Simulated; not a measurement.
# BaNaCeNbO6 (F-43m): the gap up the ladder of methods

Aim: the gap of BaNaCeNbO6 (F-43m) at several levels of theory on one structure, with the time that each takes.

Calculated with an electronic-structure code; density functionals, hybrids and G0W0, plane waves, PAW.

In doubt: a part-filled 4f shell, where there is one, can sit in one of many states (step 5), so energies may not be the lowest and differences between runs may mislead; derivatives with an open 4f shell can jump between states (step 5), which bears on forces and vibrations.

### 1. The starting structure

Symmetry: F-43m, No. 216, cubic system. The conventional cell has a = 8.525 Å, b = 8.525 Å, c = 8.525 Å, α = 90.00°, β = 90.00°, γ = 90.00°. Na has 12 O at 3.02 Å nearest. Nearest to Ba lie 12 O at 3.02 Å. Ce has 6 O at 2.24 Å nearest. Nearest to Nb lie 6 O at 2.02 Å. Nearest to O lie 1 Nb at 2.02 Å and 1 Ce at 2.24 Å and 2 Na at 3.02 Å and 2 Ba at 3.02 Å. Farther neighbours and most contacts between anions are not listed.

The cell and positions are those that the Materials Project relaxed with its own functionals (PBE, PBE+U or r2SCAN), kept fixed. At the settings of the band run the largest force is still 0.41 eV/Å. Spin-orbit coupling is left out unless a step names it.

### 2. LDA on the 6×6×6 mesh

This step: DFT, LDA, plane waves, PAW; PAW set soft_1.

File input.yaml:

```yaml
crystal:
  lattice:
    - [0.0, 4.26253043, 4.26253043]
    - [4.26253043, 0.0, 4.26253043]
    - [4.26253043, 4.26253043, 0.0]
  atoms:
    - { symbol: Na, position: [0.25, 0.25, 0.25] }
    - { symbol: Ba, position: [0.75, 0.75, 0.75] }
    - { symbol: Ce, position: [0.0, 0.0, 0.0] }
    - { symbol: Nb, position: [0.5, 0.5, 0.5] }
    - { symbol: O, position: [0.73710248, 0.26289752, 0.26289752] }
    - { symbol: O, position: [0.26289752, 0.73710248, 0.73710248] }
    - { symbol: O, position: [0.73710248, 0.73710248, 0.26289752] }
    - { symbol: O, position: [0.26289752, 0.26289752, 0.73710248] }
    - { symbol: O, position: [0.26289752, 0.73710248, 0.26289752] }
    - { symbol: O, position: [0.73710248, 0.26289752, 0.73710248] }
kpoints:
  mp_grid: { grid: [6, 6, 6] }
  band_path:
    path:
      - [0.0, 0.0, 0.0]
      - [-0.5, -0.5, 0.0]
      - [-0.375, -0.375, 0.25]
      - [-0.375, 0.0, 0.375]
      - [0.0, 0.0, 0.5]
      - [-0.5, -0.25, 0.25]
    npoints: 1
hamiltonian:
  xc: lda
  pseudopotentials: { kind: paw, paw: { folder: soft_1 }, xc_functional: pbe }
scf:
  occupations: { method: fixed }
  n_extra_bands: 7
output:
  eigenvalues: true
  forces: true
  stress: true
```

The run is started by

```sh
$ dft run input.yaml --threads 2 --pin off --max-ram 92160MiB --backend cuda --events-out ev --progress --plain --runs-dir out --devices 1 --max-vram 13GiB
```

Numbers of over 12 decimals in the logs are rounded to 6 here.

The program printed:

```text
scf.n_extra_bands = 7 over 40 filled bands (N_el = 80.0): the run solves 47 bands
GPUs: using 1 of 1 available (devices: 1).
Engine: dft, x86_64-unknown-linux-gnu
Pseudopotentials: kind: paw
Pseudopotential: Na, paw, valence charge 9, recommended cutoff 420 eV (normal), soft_1/Na.paw
Pseudopotential: Ba, paw, valence charge 10, recommended cutoff 420 eV (normal), soft_1/Ba.paw
Pseudopotential: Ce, paw, valence charge 12, recommended cutoff 420 eV (normal), soft_1/Ce.paw
Pseudopotential: Nb, paw, valence charge 13, recommended cutoff 420 eV (normal), soft_1/Nb.paw
Pseudopotential: O, paw, valence charge 6, recommended cutoff 420 eV (normal), soft_1/O.paw
Functional definition: SPW92
  exchange = slater_x
  correlation = pw_c
device memory: the entry about to start is reckoned to put 3.2 GiB on a device that reports 24.8 GiB free (of which the cap on the GPU budget leaves the run 13.0 GiB)
GPU FFT provider: cuFFT
GPU libraries: cuBLAS 13.8.2, cuFFT 12.4.0, cuSOLVER 12.3.4
Crystal: 10 atoms, lattice volume = 154.893 Å³
Basis set: ecut = 420 eV, 2975 PW (Γ)
Bands: 47, of which v1, the nominal top of the filled ones, is band 40 counted from 1 (39 counted from 0)
Symmetry: 24 space group operations
Space group: F-43m (ITA 216), of the structure as read, at distance tolerance 5.4e-5 Å
k-points: 16 of 216 (time reversal used)
Non-local potential: Na, projectors of the file, l = 0: 3, l = 1: 2, l = 2: 1
Non-local potential: Ba, projectors of the file, l = 0: 3, l = 1: 2, l = 2: 2, l = 3: 2
Non-local potential: Ce, projectors of the file, l = 0: 3, l = 1: 2, l = 2: 2, l = 3: 3
Non-local potential: Nb, projectors of the file, l = 0: 3, l = 1: 2, l = 2: 2, l = 3: 1
Non-local potential: O, projectors of the file, l = 0: 2, l = 1: 2, l = 2: 1
PAW form: soft (Blöchl's): semilocal exchange-correlation on the pseudo side does not see the compensation charge
PAW frozen core: Na, regenerated for the run's functional, and the local potential with it (the file was generated under x = pbe(κ = 0.804, μ = 0.219515), c = pbe(β = 0.066725))
PAW frozen core: Ba, regenerated for the run's functional, and the local potential with it (the file was generated under x = pbe(κ = 0.804, μ = 0.219515), c = pbe(β = 0.066725))
PAW frozen core: Ce, regenerated for the run's functional, and the local potential with it (the file was generated under x = pbe(κ = 0.804, μ = 0.219515), c = pbe(β = 0.066725))
PAW frozen core: Nb, regenerated for the run's functional, and the local potential with it (the file was generated under x = pbe(κ = 0.804, μ = 0.219515), c = pbe(β = 0.066725))
PAW frozen core: O, regenerated for the run's functional, and the local potential with it (the file was generated under x = pbe(κ = 0.804, μ = 0.219515), c = pbe(β = 0.066725))
PAW one-centre angular grid: Na, 110 points (default); XC on 64 Gauss nodes
PAW one-centre angular grid: Ba, 194 points (default); XC on 64 Gauss nodes
PAW one-centre angular grid: Ce, 590 points (default); XC on 64 Gauss nodes
PAW one-centre angular grid: Nb, 590 points (default); XC on 64 Gauss nodes
PAW one-centre angular grid: O, 110 points (default); XC on 64 Gauss nodes
Initial density: superposition of atomic densities (chi_scale 0.1, normalization cell, long waves kept (reshape's long-wave potential 0.01 eV rms))
Initial wavefunctions: pseudopotential atomic-orbital guess
GPU buffer pool allocated for 91125 grid points (all kernels)
GPU transforms: local potential and band sums: pruned to the plane-wave sphere, on 45×45×45
Functional: x = slater, c = lda
SCF iter   1: F=—  HF=-21437.782642 eV  |F-HF|=—  |Δ(HF+E_count)|=         —  Δρ=1.89e-1  dr2=1.07e2  ethr=3.10e-3  ⟨swp⟩=4.1  Hψ=2720  notcnv=0  defer=39
preconditioner: auto → Resta (q_TF=auto, 2.444 Å⁻¹)  ε∞=10.0  [insulator: Δε(μ)=0.000 eV  Ē_g=7.698 eV  n_scr=26 (ndim 8)  ℏωp=23.1 eV  f_vac=0.000  ε∞_Penn≈10.0]
SCF iter   2: F=—  HF=-21445.128281 eV  |F-HF|=—  |Δ(HF+E_count)|=    7.35e0  Δρ=1.44e-1  dr2=3.46e1  ethr=3.10e-3  ⟨swp⟩=4.8  Hψ=2423  notcnv=0  defer=63
SCF iter   3: F=—  HF=-21435.867977 eV  |F-HF|=—  |Δ(HF+E_count)|=    9.26e0  Δρ=8.34e-2  dr2=1.19e1  ethr=3.10e-3  ⟨swp⟩=3.1  Hψ=1626  notcnv=0  defer=64
SCF iter   4: F=—  HF=-21431.663260 eV  |F-HF|=—  |Δ(HF+E_count)|=    4.20e0  Δρ=1.83e-2  dr2=9.87e-1  ethr=3.10e-3  ⟨swp⟩=4.7  Hψ=2494  notcnv=0  defer=50
SCF iter   5: F=—  HF=-21432.443023 eV  |F-HF|=—  |Δ(HF+E_count)|=   7.80e-1  Δρ=9.19e-2  dr2=1.90e1  ethr=1.23e-3  ⟨swp⟩=4.1  Hψ=1599  notcnv=0  defer=60  recentre
SCF iter   6: F=—  HF=-21432.332610 eV  |F-HF|=—  |Δ(HF+E_count)|=   1.10e-1  Δρ=4.12e-2  dr2=3.65e0  ethr=1.23e-3  ⟨swp⟩=4.8  Hψ=2352  notcnv=0  defer=60
SCF iter   7: F=—  HF=-21431.816960 eV  |F-HF|=—  |Δ(HF+E_count)|=   5.16e-1  Δρ=2.92e-2  dr2=1.87e0  ethr=1.23e-3  ⟨swp⟩=3.4  Hψ=1552  notcnv=0  defer=63
SCF iter   8: F=—  HF=-21431.560693 eV  |F-HF|=—  |Δ(HF+E_count)|=   2.56e-1  Δρ=1.73e-2  dr2=6.61e-1  ethr=1.23e-3  ⟨swp⟩=3.5  Hψ=1462  notcnv=0  defer=52
SCF iter   9: F=—  HF=-21431.471731 eV  |F-HF|=—  |Δ(HF+E_count)|=   8.90e-2  Δρ=7.06e-3  dr2=1.10e-1  ethr=8.26e-4  ⟨swp⟩=3.3  Hψ=1153  notcnv=0  defer=48
SCF iter  10: F=—  HF=-21431.458999 eV  |F-HF|=—  |Δ(HF+E_count)|=   1.27e-2  Δρ=2.13e-3  dr2=1.00e-2  ethr=1.38e-4  ⟨swp⟩=3.2  Hψ=976  notcnv=0  defer=55
SCF iter  11: F=—  HF=-21431.458002 eV  |F-HF|=—  |Δ(HF+E_count)|=   9.97e-4  Δρ=8.46e-5  dr2=7.83e-6  ethr=1.25e-5  ⟨swp⟩=3.3  Hψ=1400  notcnv=0  defer=69
SCF iter  12: F=—  HF=-21431.458055 eV  |F-HF|=—  |Δ(HF+E_count)|=   5.29e-5  Δρ=1.04e-4  dr2=2.53e-5  ethr=9.79e-9  ⟨swp⟩=2.1  Hψ=1352  notcnv=0  defer=67
SCF iter  13: F=—  HF=-21431.458052 eV  |F-HF|=—  |Δ(HF+E_count)|=   2.93e-6  Δρ=2.08e-5  dr2=1.13e-6  ethr=9.79e-9  ⟨swp⟩=2.1  Hψ=977  notcnv=0  defer=64
SCF iter  14: F=—  HF=-21431.458052 eV  |F-HF|=—  |Δ(HF+E_count)|=   9.48e-8  Δρ=1.36e-5  dr2=3.31e-7  ethr=1.41e-9  ⟨swp⟩=2.0  Hψ=959  notcnv=0  defer=63
SCF iter  15: F=-21431.458052 eV  HF=-21431.458052 eV  |F-HF|=5.58e-9  |Δ(HF+E_count)|=   4.36e-8  Δρ=1.46e-6  dr2=6.33e-9  ethr=1.25e-10  ⟨swp⟩=10.9  Hψ=3396  notcnv=0
SCF 1 converged in 15 iterations: F = -21431.458052 eV  dr2 = 6.33e-9
[...]
device memory: the entry about to start is reckoned to put 2.2 GiB on a device that reports 24.8 GiB free (of which the cap on the GPU budget leaves the run 13.0 GiB)
NSCF: frozen V_eff on 6 k-points
SCF converged after 15 iterations
Free energy (F): -21431.458052 eV
Harris-Foulkes:  -21431.458052 eV  (|F-HF|=5.58e-9)
Internal energy: -21431.458052 eV  (E = F + TS)
E sigma→0 (E₀):  -21431.458052 eV
Fermi energy:    7.178213 eV
--- Per-component energies (eV) ---
  E_band       = -473.959837
  E_kinetic    = 1882.188687
  E_local      = -5281.134739  (includes V_loc(G=0)·N_el)
  E_nonlocal   = 894.444446
  E_hartree    = 1866.108988
  E_xc         = -966.577187
  E_vxc        = -1092.068730  (∫ρ·V_xc dr)
  E_paw        = -14577.862147  (= ΣΔE_a)
  E_vpaw       = -609.612720  (= ΣTr[D̂ρ^β])
  E_aug_tail   = 0.004646  (compensation charges beyond the density's cutoff)
  E_ewald      = -5250.495903
  E_core_change = 1.865158  (= ΣΔE_core)
  E_smearing   = -0.000000  (= −TS)
  E_closure    = -0.000000  (closes the sum)
  Σ components = -21431.458052   (vs F -21431.458052, Δ=0.00e0)
--- Forces (eV/Å), atoms counted from 1 ---
  atom   1  Na     0.00000000    -0.00000000    -0.00000000
  atom   2  Ba    -0.00000000     0.00000000     0.00000000
  atom   3  Ce     0.00000000    -0.00000000     0.00000000
  atom   4  Nb    -0.00000000     0.00000000    -0.00000000
  atom   5  O      0.54686725    -0.00000000     0.00000000
  atom   6  O     -0.54686725     0.00000000     0.00000000
  atom   7  O     -0.00000000     0.00000000    -0.54686725
  atom   8  O     -0.00000000    -0.00000000     0.54686725
  atom   9  O      0.00000000     0.54686725    -0.00000000
  atom  10  O     -0.00000000    -0.54686725     0.00000000
  max |Σ_I F_I| component: 1.16e-16 eV/Å
--- Stress (GPa, compression-positive) ---
       -9.600297       0.000000       0.000000
        0.000000      -9.600297       0.000000
       -0.000000       0.000000      -9.600297
  P = ⅓ Tr σ = -9.6003 GPa (-96.003 kbar)
--- Band table (eV; the first three rows and the last of 16) ---
  k-point 0: bands = [... 36 lower, 6.5292, 7.1782, 7.1782, 7.1782, 9.1752, 9.4685, 9.4685, 9.4685, ... 3 higher]
  k-point 1: bands = [... 36 lower, 6.3794, 7.0853, 7.0853, 7.0980, 9.1791, 9.3658, 9.3658, 9.4846, ... 3 higher]
  k-point 2: bands = [... 36 lower, 6.2972, 6.8440, 6.8440, 6.9016, 9.1855, 9.2784, 9.2784, 9.5149, ... 3 higher]
  k-point 15: bands = [... 36 lower, 6.2678, 6.6528, 6.8150, 7.0468, 9.1921, 9.3913, 9.4351, 9.4356, ... 3 higher]
```

Wall time 5.3 s (1 × NVIDIA H100 80GB HBM3 (shared by 6 runs) with 2 threads of AMD EPYC 7R13 (Zen 3), shared host); peak memory 0.98 GiB.

Reading the cycles: dr2 is the Hartree energy of the density residual (eV), the measure of convergence; HF is the Harris–Foulkes estimate of the energy, which meets the free energy F at convergence.

This step gave:

```
pressure             : -9.600 GPa
gap                  : 1.997 eV
valence top at       : Γ
conduction bottom at : Γ
least direct gap     : 1.997 eV
```

The gap is direct, at Γ. The pressure of -10 GPa says that this functional would shrink the cell; it is kept.

### 3. PBEsol on the 6×6×6 mesh

This step: DFT, PBEsol, plane waves, PAW; PAW set soft_1.

Changes to input.yaml since step 2:

```diff
@@ -28,3 +28,3 @@
 hamiltonian:
-  xc: lda
+  xc: pbesol
   pseudopotentials: { kind: paw, paw: { folder: soft_1 }, xc_functional: pbe }
@@ -37 +37,5 @@
   stress: true
+  write_density: true
+  write_potential: true
+  elf: true
+  volumetric_format: npy
```

The program printed:

```text
[...]
GPUs: using 1 of 1 available (devices: 1).
[...]
GPU FFT provider: cuFFT
GPU libraries: cuBLAS 13.8.2, cuFFT 12.4.0, cuSOLVER 12.3.4
Crystal: 10 atoms, lattice volume = 154.893 Å³
Basis set: ecut = 420 eV, 2975 PW (Γ), exchange–correlation on 90×90×90 points (8 copies of the dense FFT grid, shifted against one another)
Bands: 47, of which v1, the nominal top of the filled ones, is band 40 counted from 1 (39 counted from 0)
Symmetry: 24 space group operations
[...]
k-points: 16 of 216 (time reversal used)
[...]
GPU buffer pool allocated for 91125 grid points (all kernels)
[...]
SCF iter   1: F=—  HF=-21703.049996 eV  |F-HF|=—  |Δ(HF+E_count)|=         —  Δρ=1.58e-1  dr2=7.99e1  ethr=3.10e-3  ⟨swp⟩=4.0  Hψ=2656  notcnv=0  defer=41
[...]
atom   5  O      0.46017688    -0.00000000     0.00000000
  atom   6  O     -0.46017688     0.00000000    -0.00000000
  atom   7  O     -0.00000000     0.00000000    -0.46017688
  atom   8  O      0.00000000     0.00000000     0.46017688
  atom   9  O      0.00000000     0.46017688    -0.00000000
  atom  10  O     -0.00000000    -0.46017688     0.00000000
  max |Σ_I F_I| component: 1.67e-16 eV/Å
--- Stress (GPa, compression-positive) ---
       -6.251390      -0.000000      -0.000000
        0.000000      -6.251390       0.000000
       -0.000000       0.000000      -6.251390
  P = ⅓ Tr σ = -6.2514 GPa (-62.514 kbar)
--- Band table (eV; the first three rows and the last of 16) ---
  k-point 0: bands = [... 36 lower, 6.7758, 7.4212, 7.4212, 7.4212, 9.4476, 9.7443, 9.7443, 9.7443, ... 3 higher]
  k-point 1: bands = [... 36 lower, 6.6273, 7.3291, 7.3291, 7.3413, 9.4510, 9.6408, 9.6408, 9.7602, ... 3 higher]
  k-point 2: bands = [... 36 lower, 6.5447, 7.0890, 7.0890, 7.1451, 9.4567, 9.5537, 9.5537, 9.7903, ... 3 higher]
  k-point 15: bands = [... 36 lower, 6.5162, 6.8999, 7.0644, 7.2918, 9.4626, 9.6668, 9.7106, 9.7115, ... 3 higher]
[key lines of the parts left out:]
SCF converged after 13 iterations
Free energy (F): -21697.303328 eV
Fermi energy:    7.421249 eV
```

It took 6.4 s on 1 × NVIDIA H100 80GB HBM3 (shared by 6 runs) with 2 threads; peak memory 1 GiB; 6.1 s of CPU time.

This step gave:

```
pressure             : -6.251 GPa
gap                  : 2.026 eV
valence top at       : Γ
conduction bottom at : Γ
least direct gap     : 2.026 eV
```

The gap stands +0.03 eV against LDA.

### 4. PBE on the 6×6×6 mesh

This step: DFT, PBE, plane waves, PAW; PAW set soft_1.

input.yaml, the sections that differ from step 3:

```yaml
kpoints:
  mp_grid: { grid: [6, 6, 6] }
  band_path:
    path:
      - [[0.0, 0.0, 0.0], [-0.5, -0.5, 0.0], [-0.375, -0.375, 0.25]]
      - [[-0.375, 0.0, 0.375], [0.0, 0.0, 0.0], [0.0, 0.0, 0.5], [-0.5, -0.25, 0.25], [-0.5, -0.5, 0.0]]
    npoints: 10
hamiltonian:
  xc: pbe
  pseudopotentials: { kind: paw, paw: { folder: soft_1 } }
scf:
  occupations: { method: fermi_dirac, width: 0.02 }
  n_extra_bands: 7
# crystal, output: as in step 3
```

The program printed:

```text
[...]
GPUs: using 1 of 1 available (devices: 1).
[...]
GPU FFT provider: cuFFT
GPU libraries: cuBLAS 13.8.2, cuFFT 12.4.0, cuSOLVER 12.3.4
Crystal: 10 atoms, lattice volume = 154.893 Å³
Basis set: ecut = 420 eV, 2975 PW (Γ), exchange–correlation on 90×90×90 points (8 copies of the dense FFT grid, shifted against one another)
[...]
k-point 0: bands = [... 36 lower, 6.9149, 7.5595, 7.5595, 7.5595, 9.5840, 9.8836, 9.8836, 9.8836, ... 3 higher]
  k-point 1: bands = [... 36 lower, 6.7710, 7.4693, 7.4693, 7.4810, 9.5872, 9.7880, 9.7880, 9.8991, ... 3 higher]
  k-point 2: bands = [... 36 lower, 6.6976, 7.2337, 7.2337, 7.2878, 9.5926, 9.7016, 9.7016, 9.9284, ... 3 higher]
  k-point 15: bands = [... 36 lower, 6.6708, 7.0416, 7.2049, 7.4317, 9.5982, 9.8105, 9.8511, 9.8519, ... 3 higher]
[key lines of the parts left out:]
SCF converged after 11 iterations
Free energy (F): -21982.098366 eV
Fermi energy:    8.548406 eV
P = ⅓ Tr σ = -2.0572 GPa (-20.572 kbar)
```

The job ended after 14 s (1 × NVIDIA H100 80GB HBM3 (shared by 6 runs) with 2 threads; peak memory 1 GiB; 10 s of CPU time).

Numbers from this step:

```
pressure             : -2.057 GPa
gap                  : 2.024 eV
valence top at       : Γ
conduction bottom at : Γ
least direct gap     : 2.024 eV
```

The gap stands +0.03 eV against LDA.

### 5. PBE+SOC on the 6×6×6 mesh

The many-body steps leave out spin-orbit coupling, so its effect is taken from a two-component run, with twice the bands.

This step: DFT, PBE with spin-orbit coupling, plane waves, PAW; PAW set soft_1.

Changes to input.yaml since step 4:

```diff
@@ -20,11 +20,18 @@
     path:
-      - [[0.0, 0.0, 0.0], [-0.5, -0.5, 0.0], [-0.375, -0.375, 0.25]]
-      - [[-0.375, 0.0, 0.375], [0.0, 0.0, 0.0], [0.0, 0.0, 0.5], [-0.5, -0.25, 0.25], [-0.5, -0.5, 0.0]]
-    npoints: 10
+      - [0.0, 0.0, 0.0]
+      - [-0.5, -0.5, 0.0]
+      - [-0.375, -0.375, 0.25]
+      - [-0.375, 0.0, 0.375]
+      - [0.0, 0.0, 0.5]
+      - [-0.5, -0.25, 0.25]
+    npoints: 1
 hamiltonian:
   xc: pbe
-  pseudopotentials: { kind: paw, paw: { folder: soft_1 } }
+  pseudopotentials: { kind: paw_fr, paw: { folder: soft_1 } }
 scf:
-  occupations: { method: fermi_dirac, width: 0.02 }
-  n_extra_bands: 7
+  occupations: { method: fixed }
+  n_extra_bands: 14
+magnetization:
+  noncollinear: true
+  spin_orbit: true
 output:
@@ -33,5 +40 @@
   stress: true
-  write_density: true
-  write_potential: true
-  elf: true
-  volumetric_format: npy
```

The program printed:

```text
[...]
GPUs: using 1 of 1 available (devices: 1).
[...]
non-collinear run that drives no moment, with spin-orbit: no starting moment large enough to seed its density (crystal.atoms[].spin), no starting occupations that ask for one, no magnetisation constraint and no magnetic field, so the semilocal B_xc is pinned to zero
[...]
k-point 0: bands = [... 76 lower, 7.5610, 7.5610, 7.5610, 7.5610, 9.5270, 9.5270, 9.8836, 9.8836, ... 10 higher]
  k-point 1: bands = [... 76 lower, 7.4789, 7.4790, 7.4790, 7.4797, 9.5187, 9.5187, 9.7633, 9.7783, ... 10 higher]
  k-point 2: bands = [... 76 lower, 7.2523, 7.2533, 7.2845, 7.2845, 9.5060, 9.5060, 9.6593, 9.6665, ... 10 higher]
  k-point 15: bands = [... 76 lower, 7.2003, 7.2270, 7.4271, 7.4426, 9.5214, 9.5341, 9.7907, 9.7986, ... 10 higher]
[key lines of the parts left out:]
SCF converged after 14 iterations
Magnetization: |M| = 0.0000 μB,  M = (+0.0000, +0.0000, +0.0000) μB
Free energy (F): -21993.805600 eV
Fermi energy:    7.561000 eV
P = ⅓ Tr σ = -2.0999 GPa (-20.999 kbar)
```

It took 14 s on 1 × NVIDIA H100 80GB HBM3 (shared by 6 runs) with 2 threads; peak memory 1.2 GiB; 14 s of CPU time.

Numbers from this step:

- pressure: -2.100 GPa
- gap: 1.940 eV
- valence top at: Γ
- conduction bottom at: L
- least direct gap: 1.966 eV

The gap stands −0.08 eV against PBE, and the conduction bottom moves to (0.000, 0.000, 0.500).

(Part 1 of 2 ends here.)

[Paths, hosts, dates, memory and timing lines, banners, echoed tables and standing remarks are left out of the program output.]

[Logs are printed without paths, hosts, clocks, repeated set-up lines and the standing remarks that a program may print on its own settings, such as how far it seeks lower states.]

[Runs of the session that timed out or met a known fault of the program may be left out.]

[Cells called generated may have been cut or substituted from an entry of the Crystallography Open Database or the Materials Project.]

[Hosts, paths, dates, database ids (printed as entryN), source tags and the programs' standing remarks are cut or masked in the printed files.]
